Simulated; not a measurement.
# Charge state +1 of V_Zn in ZnO (P6_3mc), part 2 of 2

One charge state (+1) of a vacancy in ZnO (P6_3mc), run in a cell of 72 host atoms with 1 Zn taken out.

Plane-wave PAW DFT, r2SCAN; relaxation and single points of a defect supercell at fixed charge in a uniform background.

So far: Set-up; Geometry, r2SCAN.

### Step 3. Levels and charges at this geometry

Level of this step: plane-wave PAW DFT, r2SCAN; single point of a charged defect supercell on the structure relaxed with r2SCAN; PAW set soft_1.

Defect states can disperse in a cell of this size, so the energy is taken again at a 2×2×2 shifted mesh, on the relaxed structure. This run also reports how far each state near the gap is spread, and the spin density at the nuclei.

The sampling is now a 2×2×2 shifted mesh.

The input, qp1_M1.point/input.yaml:

```yaml
crystal:
  checkpoint: "../qp1_M1.relax.run"
  host: checkpoint
total_charge: 1
basis:
  ecutwfc: 500
  xc_grid: 2
hamiltonian:
  xc: r2scan
  pseudopotentials: { kind: paw, paw: { folder: soft_1 } }
kpoints:
  mp_grid: { grid: [2, 2, 2], shift: [0.5, 0.5, 0.5] }
magnetization:
  spin_polarized: true
  initial_magnetization: 1
  spin_locking: { lock_magnetization: hard }
scf:
  occupations: { method: fermi_dirac, width: 0.01 }
  max_iter: 100
output:
  forces: true
  eigenvalues: true
  charged_corrections:
    epsilon: [5.3, 5.3, 5.34]
    static_epsilon: [10.07, 10.07, 10.93]
    defect_position: [0.444444, 0.555556, 0.500209]
  eigenstates: { localisation: true }
  populations: true
  efg: {}
checkpoint:
  read: "../qp1_M1.relax.run"
  write: "../qp1_M1.point.run"
  compress: false
  write_wavefunctions: false
  write_every: 100000
```

Launch:

```console
$ dft run input.yaml --threads 4 --pin off --max-ram 15073MiB --backend cpu --events-out ev --progress --plain --runs-dir out
```

Numbers of over 12 decimals in the logs are rounded to 6 here.

The log of the run:

```text
[...]
crystal.checkpoint: the structure is that of <dir>, a `relax` run, at its step 9: its result, under r2scan at a charge of 1 e; 71 atoms read, 0 with a starting moment; crystal.structure_sha256 for this input is
[...]
Crystal: 71 atoms, lattice volume = 775.998 Å³
Basis set: ecut = 500 eV, 19669 PW (Γ), exchange–correlation on 144×144×150 points (8 copies of the dense FFT grid, shifted against one another)
Bands: 389, of which v1, the nominal top of the filled ones, is band 318 counted from 1 (317 counted from 0)
Symmetry: 1 space group operations
[...]
k-points: 4 of 8 (time reversal used)
[...]
Stability of the state it starts from, as read at its close in the collinear treatment: not read, because the mixer in use, unlike msr1, does not test its closes by its own steps (another_mixer); its run was given moments
Starting moments: Σ|m| = 1 μB on 71 of 71 sites; this step starts from the density that it was given
[...]
SCF iter   1: F=—  HF=-136890.577274 eV  |F-HF|=—  |Δ(HF+E_count)|=         —  Δρ=3.11e-3 (↑2.03e-3 ↓3.11e-3)  dr2=1.08e-1  dr2_τ=1.48e-3  dr2_m=2.06e-2  M=1.000 μB ∫|m|=1.726 μB  β_m=1.20  ethr=1.70e-5  ⟨swp⟩=4.0  Hψ=20780  notcnv=0
[...]
spin=Collinear: Kerker preconditioning applied to the charge; magnetization (m = ρ↑ − ρ↓) channel mixes plain (no charge-response kernel on spin).
SCF iter   2: F=—  HF=-136890.576097 eV  |F-HF|=—  |Δ(HF+E_count)|=   1.18e-3  Δρ=1.64e-3 (↑1.29e-3 ↓1.64e-3)  dr2=6.26e-2  dr2_τ=3.17e-4  dr2_m=9.71e-4  M=1.000 μB ∫|m|=1.621 μB  β_m=1.20  ethr=1.70e-5  ⟨swp⟩=2.0  Hψ=5968  notcnv=0  κ⁻¹=1.0e0(r=1)
[...]
SCF iter  14: F=-136890.578809 eV  HF=-136890.578809 eV  |F-HF|=8.03e-9  |Δ(HF+E_count)|=  2.33e-10  Δρ=1.25e-6 (↑1.23e-6 ↓1.25e-6)  dr2=2.49e-8  dr2_τ=2.50e-10  dr2_m=4.51e-10  M=1.000 μB ∫|m|=1.593 μB  ethr=1.39e-11  ⟨swp⟩=3.0  Hψ=7968  notcnv=0
SCF 1 converged in 14 iterations: F = -136890.578809 eV  dr2 = 2.49e-8
[...]
this state was not tested for a lower state beside it, because the mixer in use, unlike msr1, does not test its closes by its own steps (another_mixer; see scf.mixing.algorithm and scf.lower_state_search)
SCF converged after 14 iterations
Magnetization: 1.0000 μB (318.0000 up, 317.0000 down)
Absolute magnetization: 1.6209 μB (∫|ρ↑−ρ↓|, with the PAW one-centre terms)
[...]
Per-site moments (μB) at R_I (Å): [(-0.000608335, 0.790078), (-0.0014987, 0.790596), (0.00168098, 0.787264), [... 68 left out ...]
Free energy (F): -136890.578809 eV
[...]
Internal energy: -136890.574181 eV  (E = F + TS)
E sigma→0 (E₀):  -136890.576495 eV
Entropy (-TS):   -0.004628 eV (-0.065 meV/atom)
Fermi energy:    7.764576 (↑ 7.764576, ↓ 7.782742) eV
[...]
--- Forces (eV/Å), atoms counted from 1 ---
  atom   1  Zn     0.04897372    -0.01952972     0.00041333
  atom   2  Zn    -0.00696685     0.03549864    -0.01643339
  [... 6 atoms left out ...]
  atom   9  Zn     0.06792591    -0.02345571    -0.04348511
  [... 1 atom left out ...]
  atom  11  O      0.03550278    -0.04318046    -0.00887615
  [... 1 atom left out ...]
  atom  13  Zn     0.09223790     0.04812616     0.00297521
  [... 19 atoms left out ...]
  atom  33  Zn     0.03787397    -0.02508311     0.04729717
  [... 1 atom left out ...]
  atom  35  O      0.02782339    -0.03742885    -0.00073227
  [... 1 atom left out ...]
  atom  37  Zn    -0.07320406     0.01832870    -0.04386545
  [... 1 atom left out ...]
  atom  39  O     -0.03482213    -0.01219646     0.06981289
  atom  40  Zn     0.02803149    -0.00229878     0.04033635
  [... 1 atom left out ...]
  atom  42  O      0.04921351     0.05866751    -0.00820654
  [... 1 atom left out ...]
  atom  44  Zn    -0.02422273    -0.07228701    -0.06104180
  [... 27 atoms left out ...]
  max |Σ_I F_I| component: 1.21e-2 eV/Å
--- PAW observables at the nuclei: V_zz in 10²¹ V/m², potentials from the cell's mean, atoms counted from 1 ---
  [... 16 lines on atoms farther from the defect left out ...]
  atom   9  Zn V_zz =    -3.484376   η = 0.2601   by run symmetry: allowed
            electrostatic potential = -3946.795930 V   contact ρ = 169868.754283 e/Å³   contact ρ_s (e/Å³): all electrons -0.256257, valence -0.235512
  [... 2 lines on atoms farther from the defect left out ...]
  atom  11  O  V_zz =    -1.110180   η = 0.3242   by run symmetry: allowed
[...]
atom  13  Zn V_zz =    +3.367614   η = 0.7381   by run symmetry: allowed
[...]
atom  33  Zn V_zz =    -3.095887   η = 0.4632   by run symmetry: allowed
[...]
atom  35  O  V_zz =    -0.703898   η = 0.5330   by run symmetry: allowed
[...]
atom  37  Zn V_zz =    +3.037347   η = 0.7738   by run symmetry: allowed
[...]
atom  39  O  V_zz =    -0.325590   η = 0.8133   by run symmetry: allowed
[...]
atom  40  Zn V_zz =    -2.972142   η = 0.4283   by run symmetry: allowed
[...]
atom  42  O  V_zz =    -0.532673   η = 0.4828   by run symmetry: allowed
[...]
atom  44  Zn V_zz =    +2.721924   η = 0.8760   by run symmetry: allowed
[...]
F Makov-Payne    = n/a  (the rows are of the electrons' constant alone; dft place-levels tells what screens the charge)
[...]
--- Band table (eV; the first three rows and the last of 8) ---
[...]
[... further k-points left out ...]
--- Löwdin populations: 71 sites ---
  site symbol       q [e]    m [muB]
     0     Zn     10.4886    -0.0005
     1     Zn     10.4864    -0.0011
  [... 6 atoms left out ...]
     8     Zn     10.4744     0.0074
  [... 1 atom left out ...]
    10      O      7.1802     0.1573
  [... 1 atom left out ...]
    12     Zn     10.4651     0.0069
  [... 19 atoms left out ...]
    32     Zn     10.4700     0.0106
  [... 1 atom left out ...]
    34      O      7.1591     0.2114
  [... 1 atom left out ...]
    36     Zn     10.4639     0.0081
  [... 1 atom left out ...]
    38      O      7.1470     0.2029
    39     Zn     10.4723     0.0087
  [... 1 atom left out ...]
    41      O      7.1663     0.1837
  [... 1 atom left out ...]
    43     Zn     10.4648     0.0073
  [... 27 atoms left out ...]
  spilling = 0.009213 (of n_electrons = 635.000000)
```

It took 7.2 min on 4 threads of Arm Neoverse V2, shared host; peak memory 7.5 GiB; 27 min of CPU time.

In the SCF lines HF is the Harris–Foulkes energy and dr2 the Hartree energy of the density residual, in eV; the loop may stop once dr2 is under the threshold and the program's other checks hold. Hψ counts applications of the Hamiltonian.

Under r2SCAN at a 2×2×2 shifted mesh the largest force component on this structure is 0.09 eV/Å.

From eigenstates.tsv, first k-point; energies on the run's zero. The participation number counts the atoms that a state is spread over, of 71; bands count from 0.

| spin | band | energy (eV) | occupation | participation | largest share on | share |
| --- | --- | --- | --- | --- | --- | --- |
| down | 311 | 7.432 | 1.00 | 38.3 | O42 | 0.08 |
| down | 312 | 7.476 | 1.00 | 52.9 | O42 | 0.03 |
| down | 313 | 7.523 | 1.00 | 49.3 | O39 | 0.06 |
| down | 314 | 7.567 | 1.00 | 55.3 | O42 | 0.04 |
| down | 315 | 7.622 | 1.00 | 41.4 | O11 | 0.08 |
| down | 316 | 7.683 | 1.00 | 30.7 | O11 | 0.12 |
| down | 317 | 7.845 | 0.00 | 13.2 | O39 | 0.23 |
| down | 318 | 7.931 | 0.00 | 15.2 | O35 | 0.20 |
| down | 319 | 10.897 | 0.00 | 69.4 | O20 | 0.02 |
| down | 320 | 11.767 | 0.00 | 58.2 | O62 | 0.03 |
| down | 321 | 11.857 | 0.00 | 56.6 | Zn34 | 0.03 |
| up | 313 | 7.473 | 1.00 | 57.7 | O39 | 0.04 |
| up | 314 | 7.485 | 1.00 | 52.0 | O11 | 0.04 |
| up | 315 | 7.513 | 1.00 | 60.3 | O35 | 0.04 |
| up | 316 | 7.538 | 1.00 | 52.9 | O11 | 0.06 |
| up | 317 | 7.657 | 1.00 | 60.6 | O39 | 0.04 |
| up | 318 | 7.748 | 0.84 | 62.2 | O11 | 0.03 |
| up | 319 | 10.877 | 0.00 | 69.5 | O4 | 0.02 |
| up | 320 | 11.748 | 0.00 | 58.2 | O62 | 0.02 |
| up | 321 | 11.831 | 0.00 | 56.6 | Zn34 | 0.03 |
| up | 322 | 12.099 | 0.00 | 67.5 | O4 | 0.02 |
| up | 323 | 12.702 | 0.00 | 56.2 | O27 | 0.03 |

Löwdin populations of the atoms near the centre, and their excess over far atoms of the same element, which can also hold differences between inequivalent host sites (the log counts sites from 0):

| atom | distance from the centre (Å) | electrons | excess |
| --- | --- | --- | --- |
| O39 | 1.83 | 7.147 | -0.157 |
| O42 | 1.87 | 7.166 | -0.138 |
| O11 | 1.90 | 7.180 | -0.124 |
| O35 | 1.91 | 7.159 | -0.145 |
| Zn13 | 2.97 | 10.465 | -0.020 |
| Zn40 | 2.99 | 10.472 | -0.012 |
| Zn33 | 3.00 | 10.470 | -0.015 |
| Zn37 | 3.00 | 10.464 | -0.021 |

The largest moments in the atoms' spheres: O35 0.18, O39 0.17, O42 0.15, O11 0.13, O58 0.05, O27 0.05 μB.

Contact couplings A = (2/3) μ0 ge μB gN μN ρs / (2S h), for each element's most abundant magnetic isotope:

```
atom  isotope  distance from the centre (Å)  contact spin density (e/Å³)  A (MHz)
 O39      17O                          1.83                        0.287    -25.8
 O35      17O                          1.91                        0.230    -20.7
 O42      17O                          1.87                        0.198    -17.8
Zn61     67Zn                          3.10                       -0.365    -15.2
Zn30     67Zn                          3.10                       -0.363    -15.1
 O11      17O                          1.90                        0.162    -14.6
Zn45     67Zn                          3.08                       -0.341    -14.2
Zn33     67Zn                          3.00                       -0.333    -13.8
Zn14     67Zn                          3.09                       -0.309    -12.8
Zn69     67Zn                          3.07                       -0.304    -12.6
```

From the caveats of place-levels on the r2SCAN run of this state at a 2×2×2 shifted mesh, each cut to its opening words:

- charge +1 (1 μB): it parts from the run at its places by a charge that spreads by about 1.5 Å along one vector (1.4 Å or more is wide), by the spins about the atoms, where the [...]
- charge +1 (1 μB): a band-filling correction moves a carrier to the host's band edge, which changes its energy by -0.196 eV
- charge +1 (1 μB): its displacements don't fall off away from the defect: farther atoms stand 0.028 Å off the host's places
- charge +1 (1 μB): flagged: stability check not made

### Step 4. Results

| Item | Value |
| --- | --- |
| charge | +1 |
| total moment | 1.00 μB, locked in the input |
| energy gained in the first finished relaxation of this state as set up | 1.80 eV, from the randomly displaced start |
| largest displacement from the ideal sites | 0.15 Å |
| atoms nearest to the centre | O 1.83, O 1.87, O 1.90, O 1.91, Zn 2.97, Zn 2.99, Zn 3.00, Zn 3.00, Zn 3.01, Zn 3.02 Å |
| states at the filling edge | filled in part |
| largest moment in an atom's sphere | 0.18 μB on O35; 1 other comes within a tenth of that |

At charge +1 the cell relaxes by 1.80 eV from its start (a figure that depends in part on that start) in its first finished relaxation; after the last one (r2SCAN) atoms stand up to 0.15 Å from the ideal sites. place-levels (r2SCAN) holds charge +1 at 1 μB, and puts (+1/0) at 0.00 eV (with band filling) above the valence top, with a gap of 1.36 eV. The energy fell by 1.800 eV from the randomly displaced start; against the sites as typed, Zn13 ends farthest off, by 0.15 Å, once the mean shift is taken out. Against a neutral run at the same places, place-levels reads the difference in charge as wide (1.54 Å where it is widest against the cell, wide from 1.41 Å); the carrier so read can be that of either run. Under r2SCAN at a 2×2×2 shifted mesh, some levels at the filling edge are filled in part, under a smearing of 0.01 eV. Under r2SCAN at a 2×2×2 shifted mesh, the place-levels run that reads this state adds a band-filling term of -0.20 eV, which it does where it finds carriers beyond a band edge of the host. What this leaves open: r2SCAN makes the gap too small and tends to spread out bound carriers.

[Logs are printed without paths, hosts, clocks, repeated set-up lines and the standing remarks that a program may print on its own settings, such as how far it seeks lower states.]

[Hosts, paths, dates, database ids (printed as entryN), source tags and the programs' standing remarks are cut or masked in the printed files.]

[A defect's name tells the site on which it was built; relaxed atoms can leave that site.]

[For some hosts the program warned that the k-mesh of the response run may be too coarse for force constants and the static dielectric constant; such warnings are not shown here.]
